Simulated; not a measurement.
# Te_O (+1) in a 60-atom cell of RbIO3 (R3m), part 2 of 2

How does the lattice of RbIO3 (R3m) respond to Te_O at charge +1, and which states lie at the filling edge? The model is a cell of 60 host atoms with 1 O taken out and 1 Te put in.

Plane-wave PAW DFT, PBEsol and r2SCAN; relaxation and single points of a defect supercell at fixed charge in a uniform background.

So far: Starting point; Relaxing the atoms, PBEsol.

**2. Relaxing the atoms, PBEsol (continued)**

Level of this step: plane-wave PAW DFT, PBEsol; relaxation of all atoms of a defect supercell at fixed charge in a uniform background.

Step by step (22 of 23):

```tsv
step	energy less that of the first step (eV)	largest force component (eV/Å)
1	0.0000	36.4974
2	-9.5129	8.0688
3	-12.5612	3.0823
4	-13.6642	0.6159
5	-13.9731	0.4926
6	-14.0934	0.2958
7	-14.1915	0.2060
8	-14.2352	0.2353
9	-14.2517	0.1204
10	-14.2635	0.0859
11	-14.2743	0.1245
13	-14.2866	0.0785
14	-14.2905	0.0862
15	-14.2929	0.0583
16	-14.2948	0.0351
17	-14.2964	0.0368
18	-14.2980	0.0464
19	-14.2992	0.0517
20	-14.3003	0.0350
21	-14.3011	0.0294
22	-14.3014	0.0231
23	-14.3016	0.0120
```

The atoms that moved most (Å, from the sites as typed, ahead of the random displacement, the mean shift of all atoms taken out):

```tsv
atom	dx	dy	dz	length
Te59	0.764	-0.508	-0.835	1.240
Rb32	0.129	-0.693	0.235	0.743
Rb31	0.142	0.331	-0.558	0.664
O44	0.229	0.342	0.382	0.561
I41	0.135	0.273	0.362	0.473
O53	0.033	0.269	0.355	0.446
O52	-0.348	-0.026	-0.022	0.350
O60	-0.181	0.201	0.205	0.339
```

The largest force component ends at 0.0120 eV/Å, within the tolerance of 0.02 eV/Å. The energy fell by 14.30 eV, counted from the randomly displaced start.

Neighbours of Te59 at the end:

```tsv
atom	distance (Å)
O43	2.550
O44	2.704
I41	2.718
I40	2.962
Rb32	3.199
Rb31	3.237
O56	3.426
O53	3.476
```

**3. Single point on the relaxed structure**

The relaxed structure is kept and the sampling changed to a 2×2×2 shifted mesh. This run also reports how far each state near the gap is spread, and the spin density at the nuclei.

The sampling is now a 2×2×2 shifted mesh.

File qp1_M1.point/input.yaml:

```yaml
crystal:
  checkpoint: "../qp1_M1.relax.run"
  host: checkpoint
total_charge: 1
basis:
  ecutwfc: 420
  xc_grid: 2
hamiltonian:
  xc: pbesol
kpoints:
  mp_grid: { grid: [2, 2, 2], shift: [0.5, 0.5, 0.5] }
magnetization:
  spin_polarized: true
  initial_magnetization: 1
  spin_locking: { lock_magnetization: hard }
scf:
  occupations: { method: fermi_dirac, width: 0.01 }
  max_iter: 80
output:
  forces: true
  eigenvalues: true
  charged_corrections:
    epsilon: [4.11, 4.11, 3.51]
    static_epsilon: [9.15, 9.15, 7.48]
    defect_position: [0.51961, 0.371922, 0.666352]
  eigenstates: { localisation: true }
  populations: true
  efg: {}
checkpoint:
  read: "../qp1_M1.relax.run"
  write: "../qp1_M1.point.run"
  compress: false
  write_wavefunctions: false
  write_every: 100000
```

Command:

```
$ dft run input.yaml --threads 4 --pin off --max-ram 7536MiB --backend cpu --events-out ev --progress --plain --runs-dir out
```

Numbers of over 12 decimals in the logs are rounded to 6 here.

Output:

```text
[...]
crystal.checkpoint: the structure is that of <dir>, a `relax` run, at its step 23: its result, under pbesol at a charge of 1 e; 60 atoms read, 0 with a starting moment; crystal.structure_sha256 for this input is
Rb, Te, I: output.efg is read without spin–orbit coupling, which moves field gradients at and beside such atoms by some per cent and up to a factor of two; PAW files take it under magnetization.noncollinear and magnetization.spin_orbit
[...]
Crystal: 60 atoms, lattice volume = 1080.247 Å³
Basis set: ecut = 420 eV, 21113 PW (Γ), exchange–correlation on 144×144×180 points (8 copies of the dense FFT grid, shifted against one another)
Bands: 329, of which v1, the nominal top of the filled ones, is band 269 counted from 1 (268 counted from 0)
Symmetry: 1 space group operations
[...]
k-points: 4 of 8 (time reversal used)
[...]
Stability of the state it starts from, as read at its close in the collinear treatment: not read negative (Ritz values of 1 − χ₀K, real part plus size of imaginary part, from 1.1 to 1.4, by its mixing steps under no symmetry); [...]
Starting moments: Σ|m| = 1 μB on 60 of 60 sites; this step starts from the density that it was given
[...]
iter 1 solved again at ethr=1.46e-6 eV; its pass at ethr=3.10e-3 eV (dr2=7.82e-3 eV) is discarded
[...]
SCF iter   8: F=-154295.344422 eV  HF=-154295.344422 eV  |F-HF|=2.01e-9  |Δ(HF+E_count)|=   2.88e-8  Δρ=6.56e-7 (↑6.56e-7 ↓6.42e-7)  dr2=1.91e-8  dr2_m=1.72e-10  M=1.000 μB ∫|m|=1.091 μB  ethr=1.67e-11  ⟨swp⟩=3.0  Hψ=6344  notcnv=0
SCF 1 converged in 8 iterations: F = -154295.344422 eV  dr2 = 1.91e-8
[...]
SCF converged after 8 iterations
[...]
Magnetization: 1.0000 μB (269.0000 up, 268.0000 down)
Absolute magnetization: 1.0925 μB (∫|ρ↑−ρ↓|, with the PAW one-centre terms)
[...]
Per-site moments (μB) at R_I (Å): [(0.000119679, 1.209625), (0.00092186, 1.190717), (-2.6367981045248112e-6, 1.264068), [... 57 left out ...]
Free energy (F): -154295.344422 eV
[...]
Internal energy: -154295.344422 eV  (E = F + TS)
E sigma→0 (E₀):  -154295.344422 eV
Fermi energy:    6.944550 (↑ 7.598012, ↓ 6.787603) eV
[...]
--- Forces (eV/Å), atoms counted from 1 ---
  atom   1  Rb    -0.00041395    -0.00077154    -0.00027847
  atom   2  Rb    -0.00308834    -0.00030986     0.00366902
  [... 2 atoms left out ...]
  atom   5  Rb    -0.00353922     0.00319374    -0.00123595
  [... 28 atoms left out ...]
  atom  34  Rb    -0.00118210    -0.00662841    -0.00222849
  [... 5 atoms left out ...]
  atom  40  I      0.00559882     0.09916755    -0.04598896
  atom  41  I     -0.01021263     0.11768412    -0.06862967
  [... 1 atom left out ...]
  atom  43  O     -0.00719479    -0.00216875     0.01352622
  atom  44  O      0.00055915    -0.01032228     0.00402497
  [... 2 atoms left out ...]
  atom  47  O     -0.00098253    -0.00479753     0.02224605
  [... 5 atoms left out ...]
  atom  53  O      0.01374655    -0.08810494     0.08213136
  atom  54  O     -0.00225609    -0.11382238     0.00902997
  [... 4 atoms left out ...]
  atom  59  Te    -0.00400274     0.00290958     0.00873762
  [... 1 atom left out ...]
  max |Σ_I F_I| component: 1.10e-4 eV/Å
--- PAW observables at the nuclei: V_zz in 10²¹ V/m², potentials from the cell's mean, atoms counted from 1 ---
  [... 8 lines on atoms farther from the defect left out ...]
  atom   5  Rb V_zz =    +3.138515   η = 0.3258   by run symmetry: allowed
            electrostatic potential = -5308.160821 V   contact ρ = 361341.607192 e/Å³   contact ρ_s (e/Å³): all electrons +0.010889, valence +0.010891
  [... 56 lines on atoms farther from the defect left out ...]
  atom  34  Rb V_zz =    +1.804096   η = 0.7592   by run symmetry: allowed
[...]
atom  40  I  V_zz =   -40.870134   η = 0.2618   by run symmetry: allowed
[...]
atom  41  I  V_zz =   -42.841590   η = 0.9021   by run symmetry: allowed
[...]
atom  43  O  V_zz =   +11.585564   η = 0.6148   by run symmetry: allowed
[...]
atom  44  O  V_zz =   +13.382638   η = 0.4932   by run symmetry: allowed
[...]
atom  47  O  V_zz =   +14.174717   η = 0.0607   by run symmetry: allowed
[...]
atom  53  O  V_zz =   +15.761424   η = 0.1533   by run symmetry: allowed
[...]
atom  54  O  V_zz =   +13.940698   η = 0.1067   by run symmetry: allowed
[...]
atom  59  Te V_zz =   -97.048391   η = 0.9346   by run symmetry: allowed
[...]
F Makov-Payne    = n/a  (the rows are of the electrons' constant alone; dft place-levels tells what screens the charge)
[...]
--- Band table (eV; the first three rows and the last of 8) ---
[...]
[... further k-points left out ...]
--- Löwdin populations: 60 sites ---
  site symbol       q [e]    m [muB]
     0     Rb      8.2236     0.0000
     1     Rb      8.2276     0.0016
  [... 2 atoms left out ...]
     4     Rb      8.2302     0.0011
  [... 28 atoms left out ...]
    33     Rb      8.2279     0.0016
  [... 5 atoms left out ...]
    39      I     14.6858     0.0394
    40      I     15.0203     0.0519
  [... 1 atom left out ...]
    42      O      6.8496     0.0728
    43      O      6.8082     0.2403
  [... 2 atoms left out ...]
    46      O      6.9001     0.0014
  [... 5 atoms left out ...]
    52      O      6.8605     0.0245
    53      O      6.8998     0.0029
  [... 4 atoms left out ...]
    58     Te     15.9968     0.3955
  [... 1 atom left out ...]
  spilling = 0.009451 (of n_electrons = 537.000000)
```

Elapsed: 98 s, on 4 threads of Intel Xeon 6975P-C (Granite Rapids), shared host; peak memory 6.7 GiB; 6.2 min of CPU time.

Under PBEsol at a 2×2×2 shifted mesh the largest force component on this structure is 0.13 eV/Å, so it isn't at rest in these settings.

States next to the filling edge at the first k-point, on the run's own zero (eigenstates.tsv). The participation number counts the atoms that a state is spread over, of 60; bands count from 0.

```tsv
spin	band	energy (eV)	occupation	participation	largest share on	share
down	262	5.364	1.00	34.4	O14	0.06
down	263	5.409	1.00	28.5	O51	0.09
down	264	5.514	1.00	36.6	O27	0.06
down	265	5.642	1.00	39.0	I11	0.04
down	266	5.971	1.00	11.9	Te59	0.21
down	267	6.409	1.00	2.4	Te59	0.64
down	268	7.168	0.00	5.8	Te59	0.33
down	269	8.613	0.00	13.3	Te59	0.17
down	270	8.985	0.00	34.8	I8	0.06
down	271	9.167	0.00	36.7	I37	0.07
down	272	9.285	0.00	32.2	Te59	0.07
up	263	5.396	1.00	28.3	O51	0.09
up	264	5.495	1.00	34.7	O27	0.07
up	265	5.619	1.00	38.3	Te59	0.06
up	266	5.866	1.00	14.9	Te59	0.19
up	267	6.288	1.00	2.4	Te59	0.64
up	268	6.721	1.00	6.2	Te59	0.32
up	269	8.547	0.00	12.0	Te59	0.18
up	270	8.973	0.00	35.6	I8	0.06
up	271	9.157	0.00	36.8	I37	0.07
up	272	9.247	0.00	32.4	Te59	0.07
up	273	9.572	0.00	33.3	I40	0.06
```

Under PBEsol at the first k-point of a 2×2×2 shifted mesh, the highest filled state is spin up, spread over 6 of 60 atoms, and the lowest empty one, 0.45 eV above it, is spin down, spread over 6 of 60 atoms.

Valence electrons by atom (Löwdin), nearest atoms first, with the excess over far atoms of the same element, which can also hold differences between inequivalent host sites (the log counts sites from 0):

```tsv
atom	distance from the centre (Å)	electrons	excess
Te59	1.24	15.997	-
I41	2.24	15.020	0.391
I40	2.86	14.686	0.056
O53	3.06	6.861	-0.038
O44	3.07	6.808	-0.090
Rb5	3.07	8.230	0.007
O47	3.12	6.900	0.002
O43	3.22	6.850	-0.048
```

The largest moments in the atoms' spheres: O44 0.20, Te59 0.18, O43 0.06, O58 0.05, O53 0.02, O52 0.02 μB.

Contact couplings A = (2/3) μ0 ge μB gN μN ρs / (2S h), for each element's most abundant magnetic isotope:

```tsv
atom	isotope	distance from the centre (Å)	contact spin density (e/Å³)	A (MHz)
I40	127I	2.86	7.89	1053.2
Te59	125Te	1.24	-0.653	137.5
I12	127I	4.69	0.766	102.3
O44	17O	3.07	0.310	-27.8
O60	17O	4.57	0.135	-12.1
I39	127I	4.95	-0.0551	-7.4
O46	17O	3.34	0.0785	-7.0
I11	127I	5.07	0.0465	6.2
O43	17O	3.22	0.0599	-5.4
O58	17O	4.67	0.0338	-3.0
```

**4. Single point on the relaxed structure, r2SCAN**

r2SCAN on the same structure is run to see how far the result rests on the functional, though not on the errors that semilocal functionals share; the sampling changes too, to one point at (¼, ¼, ¼), so differences hold both changes. This run also reports how far each state near the gap is spread, and the spin density at the nuclei.

The sampling is now one point at (¼, ¼, ¼).

qp1_M1.r2scan/input.yaml, as its differences from qp1_M1.point/input.yaml of step 3:

```diff
@@ -5,8 +5,8 @@
 basis:
-  ecutwfc: 420
+  ecutwfc: 500
   xc_grid: 2
 hamiltonian:
-  xc: pbesol
+  xc: r2scan
 kpoints:
-  mp_grid: { grid: [2, 2, 2], shift: [0.5, 0.5, 0.5] }
+  mp_grid: { grid: [1, 1, 1], shift: [0.25, 0.25, 0.25] }
 magnetization:
@@ -29,4 +29,3 @@
 checkpoint:
-  read: "../qp1_M1.relax.run"
-  write: "../qp1_M1.point.run"
+  write: "../qp1_M1.r2scan.run"
   compress: false
```

Output:

```text
[...]
Warning: This run holds its total moment fixed (magnetization.spin_locking.lock_magnetization: hard) and mixes its density by anderson or broyden (scf.mixing.algorithm, typed or taken by auto). [...]
[...]
Crystal: 60 atoms, lattice volume = 1080.247 Å³
Basis set: ecut = 500 eV, 27463 PW (Γ), exchange–correlation on 150×150×192 points (8 copies of the dense FFT grid, shifted against one another)
Bands: 329, of which v1, the nominal top of the filled ones, is band 269 counted from 1 (268 counted from 0)
Symmetry: 1 space group operations
[...]
k-points: 1
[...]
Starting moments: Σ|m| = 1 μB on 2 of 60 sites
[...]
atom  59  Te V_zz =  -100.317723   η = 0.8963   by run symmetry: allowed
[...]
--- Band table (eV) ---
[...]
--- Löwdin populations: 60 sites ---
  site symbol       q [e]    m [muB]
     0     Rb      8.2085    -0.0001
     1     Rb      8.2121     0.0013
  [... 2 atoms left out ...]
     4     Rb      8.2144     0.0008
  [... 28 atoms left out ...]
    33     Rb      8.2114     0.0011
  [... 5 atoms left out ...]
    39      I     14.6134     0.0311
    40      I     14.9638     0.0494
  [... 1 atom left out ...]
    42      O      6.8902     0.0693
    43      O      6.8409     0.2459
  [... 2 atoms left out ...]
    46      O      6.9375     0.0009
  [... 5 atoms left out ...]
    52      O      6.8949     0.0189
    53      O      6.9357     0.0011
  [... 4 atoms left out ...]
    58     Te     15.9832     0.4275
  [... 1 atom left out ...]
  spilling = 0.009069 (of n_electrons = 537.000000)
[key lines of the parts left out:]
SCF converged after 17 iterations
Magnetization: 1.0000 μB (269.0000 up, 268.0000 down)
Free energy (F): -156538.625057 eV
Fermi energy:    6.858293 (↑ 7.555266, ↓ 6.738025) eV
```

It took 67 s on 4 threads; peak memory 4.9 GiB.

Under r2SCAN at one point at (¼, ¼, ¼) the largest force component on this structure is 0.73 eV/Å, so it isn't at rest in these settings.

Under r2SCAN at one point at (¼, ¼, ¼), the highest filled state is spin up, spread over 6 of 60 atoms, and the lowest empty one, 0.84 eV above it, is spin down, spread over 6 of 60 atoms.

The largest moments in the atoms' spheres: O44 0.22, Te59 0.19, O43 0.06, O58 0.06, O53 0.02, O52 0.01 μB.

Contact couplings A = (2/3) μ0 ge μB gN μN ρs / (2S h), for each element's most abundant magnetic isotope:

```tsv
atom	isotope	distance from the centre (Å)	contact spin density (e/Å³)	A (MHz)
I40	127I	2.86	8.53	1138.1
Te59	125Te	1.24	-0.926	195.2
I12	127I	4.69	0.783	104.4
O44	17O	3.07	0.498	-44.7
O60	17O	4.57	0.141	-12.7
```

**5. Summary of results**

* charge: +1
* total moment: 1.00 μB, locked in the input
* energy gained in the first finished relaxation of this state as set up: 14.30 eV, from the randomly displaced start
* largest displacement from the ideal sites (PBEsol): 1.24 Å
* neighbours of Te59 (PBEsol): O 2.55, O 2.70, I 2.72, I 2.96, Rb 3.20, Rb 3.24 Å
* move of Te59 off its site: 1.24 Å
* highest filled state at the first k-point (PBEsol, 2×2×2 shifted mesh): spin up, spread over 6 of 60 atoms
* lowest empty state at the first k-point (PBEsol, 2×2×2 shifted mesh): 0.45 eV above it, spin down, spread over 6 of 60 atoms
* largest moment in an atom's sphere (PBEsol, 2×2×2 shifted mesh): 0.20 μB on O44
* largest contact hyperfine coupling (PBEsol, 2×2×2 shifted mesh): 1053 MHz (127I, I40)
* highest filled state at the first k-point (r2SCAN, one point at (¼, ¼, ¼)): spin up, spread over 6 of 60 atoms
* lowest empty state at the first k-point (r2SCAN, one point at (¼, ¼, ¼)): 0.84 eV above it, spin down, spread over 6 of 60 atoms
* largest moment in an atom's sphere (r2SCAN, one point at (¼, ¼, ¼)): 0.22 μB on O44

What this shows: At charge +1 the cell relaxes by 14.30 eV from its start (a figure that depends in part on that start) in its first finished relaxation; after the last one (PBEsol) atoms stand up to 1.24 Å from the ideal sites; at the first k-point (PBEsol, 2×2×2 shifted mesh) the highest filled state is spread over 6 of 60 atoms and the lowest empty one lies 0.45 eV above it. The energy fell by 14.302 eV from the randomly displaced start; against the sites as typed, Te59 ends farthest off, by 1.24 Å, once the mean shift is taken out. Te59 ends 1.24 Å from where it was put, so the defect's name tells the start alone. Under PBEsol at a 2×2×2 shifted mesh the largest force component on this structure is 0.13 eV/Å, so it isn't at rest in these settings. What this leaves open (PBEsol results): PBEsol makes the gap too small and tends to spread out bound carriers; spin–orbit coupling, which can matter with heavy atoms, is left out; force components of up to 0.13 eV/Å remain in a run at the final settings.

[Logs are printed without paths, hosts, clocks, repeated set-up lines and the standing remarks that a program may print on its own settings, such as how far it seeks lower states.]

[Hosts, paths, dates, database ids (printed as entryN), source tags and the programs' standing remarks are cut or masked in the printed files.]

[A defect's name tells the site on which it was built; relaxed atoms can leave that site.]

[For some hosts the program warned that the k-mesh of the response run may be too coarse for force constants and the static dielectric constant; such warnings are not shown here.]
